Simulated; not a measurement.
# Cu_Si (+1) in a 72-atom cell of SiO2 (P3_121), part 2 of 2

One charge state (+1) of a substitutional impurity in SiO2 (P3_121), run in a cell of 72 host atoms with 1 Si taken out and 1 Cu put in.

Plane-wave PAW DFT, r2SCAN; relaxation and single points of a defect supercell at fixed charge in a uniform background.

So far: Starting point; Relaxing the atoms, r2SCAN.

### 3. Levels and charges at this geometry

Level of this step: plane-wave PAW DFT, r2SCAN; single point of a charged defect supercell on the structure relaxed with r2SCAN; PAW set soft_1.

Defect states can disperse in a cell of this size, so the energy is taken again at a 2×2×2 shifted mesh, on the relaxed structure. This run also reports how far each state near the gap is spread, and the spin density at the nuclei.

The sampling is now a 2×2×2 shifted mesh.

qp1_M2.point/input.yaml reads:

```yaml
crystal:
  checkpoint: "../qp1_M2.relax.run"
  host: checkpoint
total_charge: 1
basis:
  ecutwfc: 500
  xc_grid: 2
hamiltonian:
  xc: r2scan
  pseudopotentials: { kind: paw, paw: { folder: soft_1 } }
kpoints:
  mp_grid: { grid: [2, 2, 2], shift: [0.5, 0.5, 0.5] }
magnetization:
  spin_polarized: true
  initial_magnetization: 2
  spin_locking: { lock_magnetization: hard }
scf:
  occupations: { method: fermi_dirac, width: 0.01 }
  max_iter: 60
output:
  forces: true
  eigenvalues: true
  charged_corrections:
    epsilon: [2.49, 2.49, 2.52]
    static_epsilon: [4.64, 4.64, 4.86]
    defect_position: [0.265514, 0.265514, 0.5]
  eigenstates: { localisation: true }
  populations: true
  efg: {}
  band_densities: [{ bands: [v1, v1] }, { bands: [c1, c1] }]
  write_density: true
  write_potential: true
  volumetric_format: npy
checkpoint:
  read: "../qp1_M2.relax.run"
  write: "../qp1_M2.point.run"
  compress: false
  write_wavefunctions: false
  write_every: 100000
```

Started as:

```console
> dft run input.yaml --threads 4 --pin off --max-ram 15073MiB --backend cpu --events-out ev --progress --plain --runs-dir out
```

Numbers of over 12 decimals in the logs are rounded to 6 here.

What it wrote:

```text
[...]
crystal.checkpoint: the structure is that of <dir>, a `relax` run, at its step 12: its result, under r2scan at a charge of 1 e; 72 atoms read, 1 with a starting moment; crystal.structure_sha256 for this input is
[...]
Crystal: 72 atoms, lattice volume = 908.797 Å³
Basis set: ecut = 500 eV, 23025 PW (Γ), exchange–correlation on 144×144×160 points (8 copies of the dense FFT grid, shifted against one another)
Bands: 272, of which v1, the nominal top of the filled ones, is band 199 counted from 1 (198 counted from 0)
Symmetry: 1 space group operations
[...]
k-points: 4 of 8 (time reversal used)
[...]
Stability of the state it starts from, as read at its close in the collinear treatment: not read, because the mixer in use, unlike msr1, does not test its closes by its own steps (another_mixer); its run was given moments
Starting moments: Σ|m| = 2 μB on 1 of 72 sites; this step starts from the density that it was given
[...]
SCF iter  18: F=-48705.988139 eV  HF=-48705.988139 eV  |F-HF|=2.45e-8  |Δ(HF+E_count)|=   3.99e-7  Δρ=7.66e-7 (↑7.66e-7 ↓5.41e-7)  dr2=5.35e-9  dr2_τ=1.57e-10  dr2_m=1.60e-9  M=2.000 μB ∫|m|=2.413 μB  ethr=5.41e-12  ⟨swp⟩=10.5  Hψ=15431  notcnv=0
SCF 1 converged in 18 iterations: F = -48705.988139 eV  dr2 = 5.35e-9
[...]
this state was not tested for a lower state beside it, because the mixer in use, unlike msr1, does not test its closes by its own steps (another_mixer; see scf.mixing.algorithm and scf.lower_state_search)
SCF converged after 18 iterations
Magnetization: 2.0000 μB (200.0000 up, 198.0000 down)
Absolute magnetization: 2.4180 μB (∫|ρ↑−ρ↓|, with the PAW one-centre terms)
[...]
Per-site moments (μB) at R_I (Å): [(-7.5216102693662e-5, 0.665634), (0.000314565, 0.662943), (8.087345452112742e-5, 0.663932), [... 69 left out ...]
Free energy (F): -48705.988139 eV
[...]
Internal energy: -48705.988107 eV  (E = F + TS)
E sigma→0 (E₀):  -48705.988123 eV
Entropy (-TS):   -0.000031 eV (-0.000 meV/atom)
Fermi energy:    2.145872 (↑ 2.140151, ↓ 2.273289) eV
[...]
--- Forces (eV/Å), atoms counted from 1 ---
  atom   1  Si    -0.00100885    -0.00215674    -0.00119986
  atom   2  Si     0.01465767     0.00657935     0.00302333
  [... 1 atom left out ...]
  atom   4  O     -0.00258549     0.00308464    -0.00787309
  [... 4 atoms left out ...]
  atom   9  O     -0.00640163    -0.01156363    -0.01152409
  atom  10  Cu    -0.01249774    -0.00243604     0.00038137
  [... 1 atom left out ...]
  atom  12  Si    -0.00522832     0.02192092     0.01339454
  [... 1 atom left out ...]
  atom  14  O     -0.01067591     0.00278307     0.00975952
  [... 1 atom left out ...]
  atom  16  O      0.01156016     0.01236270    -0.00347931
  [... 13 atoms left out ...]
  atom  30  Si     0.01276873    -0.02605869    -0.01139455
  [... 1 atom left out ...]
  atom  32  O      0.00485227    -0.00522545    -0.01479754
  [... 5 atoms left out ...]
  atom  38  Si    -0.00425431     0.00435670     0.00789903
  [... 34 atoms left out ...]
  max |Σ_I F_I| component: 8.04e-4 eV/Å
--- PAW observables at the nuclei: V_zz in 10²¹ V/m², potentials from the cell's mean, atoms counted from 1 ---
  [... 2 lines on atoms farther from the defect left out ...]
  atom   2  Si V_zz =    -1.122188   η = 0.9926   by run symmetry: allowed
            electrostatic potential = -1354.005657 V   contact ρ = 12845.563737 e/Å³   contact ρ_s (e/Å³): all electrons -0.047802, valence -0.045817
  [... 2 lines on atoms farther from the defect left out ...]
  atom   4  O  V_zz =   +10.533458   η = 0.2867   by run symmetry: allowed
[...]
atom   9  O  V_zz =   +10.844941   η = 0.1177   by run symmetry: allowed
[...]
atom  10  Cu V_zz =    -6.196493   η = 0.3619   by run symmetry: allowed
[...]
atom  12  Si V_zz =    -1.121962   η = 0.9894   by run symmetry: allowed
[...]
atom  14  O  V_zz =   +10.819663   η = 0.1120   by run symmetry: allowed
[...]
atom  16  O  V_zz =   +10.549683   η = 0.2761   by run symmetry: allowed
[...]
atom  30  Si V_zz =    +2.115162   η = 0.4046   by run symmetry: allowed
[...]
atom  32  O  V_zz =    +9.058277   η = 0.2430   by run symmetry: allowed
[...]
atom  38  Si V_zz =    +2.110006   η = 0.4072   by run symmetry: allowed
[...]
F Makov-Payne    = n/a  (the rows are of the electrons' constant alone; dft place-levels tells what screens the charge)
[...]
--- Band table (eV; the first three rows and the last of 8) ---
[...]
[... further k-points left out ...]
--- Löwdin populations: 72 sites ---
  site symbol       q [e]    m [muB]
     0     Si      2.1924    -0.0007
     1     Si      2.2088    -0.0076
  [... 1 atom left out ...]
     3      O      6.6728     0.3218
  [... 4 atoms left out ...]
     8      O      6.6700     0.3220
     9     Cu     17.3570     0.5928
  [... 1 atom left out ...]
    11     Si      2.2088    -0.0074
  [... 1 atom left out ...]
    13      O      6.6691     0.3232
  [... 1 atom left out ...]
    15      O      6.6724     0.3163
  [... 13 atoms left out ...]
    29     Si      2.2049    -0.0096
  [... 1 atom left out ...]
    31      O      6.7729     0.0171
  [... 5 atoms left out ...]
    37     Si      2.2051    -0.0096
  [... 34 atoms left out ...]
  spilling = 0.013034 (of n_electrons = 398.000000)
--- Band densities, each state counted as filled ---
  window                                       electrons  max residual (eV)  cut levels
  bands: [v1, v1]                    1.000000 + 1.000000             4.1e-4           0
  bands: [c1, c1]                    1.000000 + 1.000000             4.2e-4           0
```

The job ended after 9.4 min (4 threads of Arm Neoverse V2, shared host; peak memory 6.4 GiB; 37 min of CPU time).

Reading the cycles: dr2 is the Hartree energy of the density residual (eV), the measure of convergence; HF is the Harris–Foulkes estimate of the energy, which meets the free energy F at convergence.

Under r2SCAN at a 2×2×2 shifted mesh the largest force component on this structure is 0.04 eV/Å.

States next to the filling edge at the first k-point, on the run's own zero (eigenstates.tsv). The participation number counts the atoms that a state is spread over, of 72; bands count from 0.

```
spin  band  energy (eV)  occupation  participation  largest share on  share
down   192        1.941        1.00           29.8               O61   0.08
down   193        1.955        1.00           32.7               O36   0.07
down   194        1.973        1.00           34.7                O9   0.08
down   195        2.004        1.00           31.4               O18   0.06
down   196        2.031        1.00           31.5               O58   0.07
down   197        2.064        1.00           39.8               O63   0.06
down   198        2.485        0.00            5.6              Cu10   0.29
down   199        2.760        0.00            4.8              Cu10   0.32
down   200        2.845        0.00            5.2              Cu10   0.35
down   201        9.515        0.00           66.9                O9   0.02
down   202       10.226        0.00           58.5                O4   0.03
  up   194        1.892        1.00           35.0               O72   0.06
  up   195        1.938        1.00           26.8               O61   0.09
  up   196        1.955        1.00           32.3               O25   0.07
  up   197        2.011        1.00           32.3               O18   0.06
  up   198        2.025        1.00           29.6               O68   0.07
  up   199        2.050        1.00           30.6               O63   0.06
  up   200        2.223        0.00            8.5              Cu10   0.23
  up   201        9.483        0.00           65.0                O9   0.03
  up   202       10.174        0.00           50.3              Cu10   0.04
  up   203       10.231        0.00           56.3               O40   0.03
  up   204       10.413        0.00           60.8                O5   0.03
```

Under r2SCAN at the first k-point of a 2×2×2 shifted mesh, the highest filled state is spin down, spread over 40 of 72 atoms, and the lowest empty one, 0.16 eV above it, is spin up, spread over 8 of 72 atoms.

Valence electrons by atom (Löwdin), nearest atoms first, with the excess over far atoms of the same element, which can also hold differences between inequivalent host sites (the log counts sites from 0):

```
atom  distance from the centre (Å)  electrons  excess
Cu10                          0.03     17.357       -
 O16                          1.76      6.672  -0.112
  O4                          1.77      6.673  -0.111
  O9                          1.79      6.670  -0.114
 O14                          1.79      6.669  -0.115
Si12                          3.10      2.209   0.017
 Si2                          3.11      2.209   0.017
Si38                          3.18      2.205   0.013
```

The largest moments in the atoms' spheres: Cu10 0.70, O14 0.23, O9 0.23, O4 0.23, O16 0.23, O40 0.06 μB.

Contact couplings A = (2/3) μ0 ge μB gN μN ρs / (2S h), for each element's most abundant magnetic isotope:

```
atom  isotope  distance from the centre (Å)  contact spin density (e/Å³)  A (MHz)
Cu10     63Cu                          0.03                        -2.01   -177.1
  O4      17O                          1.77                        0.507    -22.8
 O16      17O                          1.76                        0.502    -22.5
 O14      17O                          1.79                        0.432    -19.4
  O9      17O                          1.79                        0.426    -19.1
Si38     29Si                          3.18                      -0.0739      4.9
Si30     29Si                          3.18                      -0.0731      4.8
 Si2     29Si                          3.11                      -0.0478      3.1
Si12     29Si                          3.10                      -0.0449      3.0
 O34      17O                          4.26                       0.0607     -2.7
```

Spin density in the ac plane at fractional y = 0.266, through the centre, with atoms of Si and O and Cu within 0.45 Å of it.

Ten even steps from '0' (0.0 e/Å³) to '9' (1.9 e/Å³), each cell a mean:
```
0000000000000000000000000000
0000000000000000000000000000
0000000000000000000000000000
0000000000000000000000000000
0000000000000000000000000000
0000000000000000000000000000
0000000000000000000000000000
0000000000000000000000000000
0000000000000000000000000000
0000000000000000000000000000
0000000000000000000000000000
0000003960000000000000000000
0000001530011200000000000000
0000000000011000000000000000
0000000000000000000000000000
0000000000000000000000000000
0000000000000000000000000000
0000000000000000000000000000
0000000000000000000000000000
0000000000000000000000000000
0000000000000000000000000000
0000000000000000000000000000
0000000000000000000000000000
0000000000000000000000000000
```
Columns run along a (9.8 Å), rows up along c (10.8 Å). Atoms in or near the plane, at fractional coordinates: Si at (0.27, 0.00), Si at (0.00, 0.33), O at (0.44, 0.46), Cu at (0.27, 0.50), Si at (0.00, 0.84), O at (0.43, 0.94), Si at (0.77, 0.00), Si at (0.51, 0.33), O at (0.94, 0.44), Si at (0.77, 0.50), Si at (0.50, 0.83), O at (0.93, 0.95).

Valence density in the ac plane at fractional y = 0.266, through the centre, with atoms of Si and O and Cu within 0.45 Å of it. It is the smooth field of the valence electrons, not physical close to the nuclei.

Ten steps, logarithmic in the rise over the least value, from '_' (0 e/Å³) to '@' (42 e/Å³), each cell a mean:
```
..____........__..::--====--..____........__..::--++++--
......::----::....::==++++--..__..::----::....::--++++--
....::--====::..__..::----::......--====::..__..::----::
____..::--::..________......____..::::::..________......
..........__________________..........________________..
......____________________..::::..____________________..
......____________________..::::..____________________..
____________________________....________________________
________________________________________________________
____________......________________________....__________
__________..--++++::____________________......__________
__________::##@@@@==::------..________________....::::..
..________::**%%%%==--==**++::..____......____::--==++--
::____....::::----..::==++++::......::--::......--++++==
......::----::..____..::::::......::--==::..__..::------
____..::----::..________....____..::::::::________......
__............____________..............________________
......____________________..::::..____________________..
......____________________..::....____________________..
....________________________....________________________
________________________________________________________
______________....________________________....__________
______________....______________________....____________
__________________....::....__________________..::::::..
```
Columns run along a (9.8 Å), rows up along c (10.8 Å). Atoms in or near the plane, at fractional coordinates: Si at (0.27, 0.00), Si at (0.00, 0.33), O at (0.44, 0.46), Cu at (0.27, 0.50), Si at (0.00, 0.84), O at (0.43, 0.94), Si at (0.77, 0.00), Si at (0.51, 0.33), O at (0.94, 0.44), Si at (0.77, 0.50), Si at (0.50, 0.83), O at (0.93, 0.95).

Electrostatic potential energy in the ac plane at fractional y = 0.266, through the centre, with atoms of Si and O and Cu within 0.45 Å of it. With pseudopotentials it is smooth inside the atoms' cores, unlike the true potential.

Ten even steps from '0' (-33 eV) to '9' (10 eV), each cell a mean:
```
9999841212311699998412122015
6787444346200377874443463003
1254126888743212552268888532
3126679999984031166799999740
1037999999985110279999999851
4578999999997544689999999976
8899999999999888899999999998
9999999999999999999999999999
9999999999999999999999999999
9999988778999999999887788999
9999862014899999998631137999
9999830000664599998404305779
9999840001400059998512113014
7888864336610057886553363002
2356326889875422563268888532
2126437999986110166689999840
2027889999986200268999999840
3368999999998644689999999874
7889999999999888899999999998
9999999999999999999999999999
9999999999999999999999999999
9999987778999999999876789999
9999862114799999998621147999
9999831531678999998315316779
```
Columns run along a (9.8 Å; values clipped at the 3rd and 97th percentile), rows up along c (10.8 Å). Atoms in or near the plane, at fractional coordinates: Si at (0.27, 0.00), Si at (0.00, 0.33), O at (0.44, 0.46), Cu at (0.27, 0.50), Si at (0.00, 0.84), O at (0.43, 0.94), Si at (0.77, 0.00), Si at (0.51, 0.33), O at (0.94, 0.44), Si at (0.77, 0.50), Si at (0.50, 0.83), O at (0.93, 0.95).

From the caveats of place-levels on the r2SCAN run of this state at a 2×2×2 shifted mesh, each cut to its opening words:

- charge +1 (2 μB): its alignment with the host at atomic sites is doubtful: the mean over the far sites moves by +0.0624 eV from their farther parts to their nearer, more than [...]
- charge +1 (2 μB): its displacements don't fall off away from the defect: farther atoms stand 0.041 Å off the host's places
- charge +1 (2 μB): flagged: stability check not made

### 4. Results

* charge: +1
* total moment: 2.00 μB, locked in the input
* energy over the lowest state of this charge, uncorrected: 0.19 eV
* energy gained in the first finished relaxation of this state as set up: 4.91 eV, from the randomly displaced start
* largest displacement from the ideal sites: 0.38 Å
* neighbours of Cu10: O 1.77, O 1.78, O 1.78, O 1.78, Si 3.11, Si 3.12, Si 3.17, Si 3.17 Å
* move of Cu10 off its site: 0.03 Å
* highest filled state at the first k-point: spin down, spread over 40 of 72 atoms
* lowest empty state at the first k-point: 0.16 eV above it, spin up, spread over 8 of 72 atoms
* largest moment in an atom's sphere: 0.70 μB on Cu10

What this shows: At charge +1 the cell relaxes by 4.91 eV from its start (a figure that depends in part on that start) in its first finished relaxation; after the last one (r2SCAN) atoms stand up to 0.38 Å from the ideal sites; at the first k-point the highest filled state is spread over 40 of 72 atoms and the lowest empty one lies 0.16 eV above it. place-levels (r2SCAN) holds charge +1 at 4 μB (lowest), 2 μB (0.18 eV over the lowest) and 0 μB (0.44 eV over the lowest), and puts (+1/0) at 0.00 eV (with band filling) above the valence top, with a gap of 6.60 eV. Another run of this charge, with another spin or start, lies 0.19 eV lower under r2SCAN at a 2×2×2 shifted mesh, a margin that sampling or further relaxation can turn. The energy fell by 4.907 eV from the randomly displaced start; against the sites as typed, O9 ends farthest off, by 0.38 Å, once the mean shift is taken out. What this leaves open: r2SCAN makes the gap too small and tends to spread out bound carriers.

[Logs are printed without paths, hosts, clocks, repeated set-up lines and the standing remarks that a program may print on its own settings, such as how far it seeks lower states.]

[Hosts, paths, dates, database ids (printed as entryN), source tags and the programs' standing remarks are cut or masked in the printed files.]

[A defect's name tells the site on which it was built; relaxed atoms can leave that site.]

[For some hosts the program warned that the k-mesh of the response run may be too coarse for force constants and the static dielectric constant; such warnings are not shown here.]
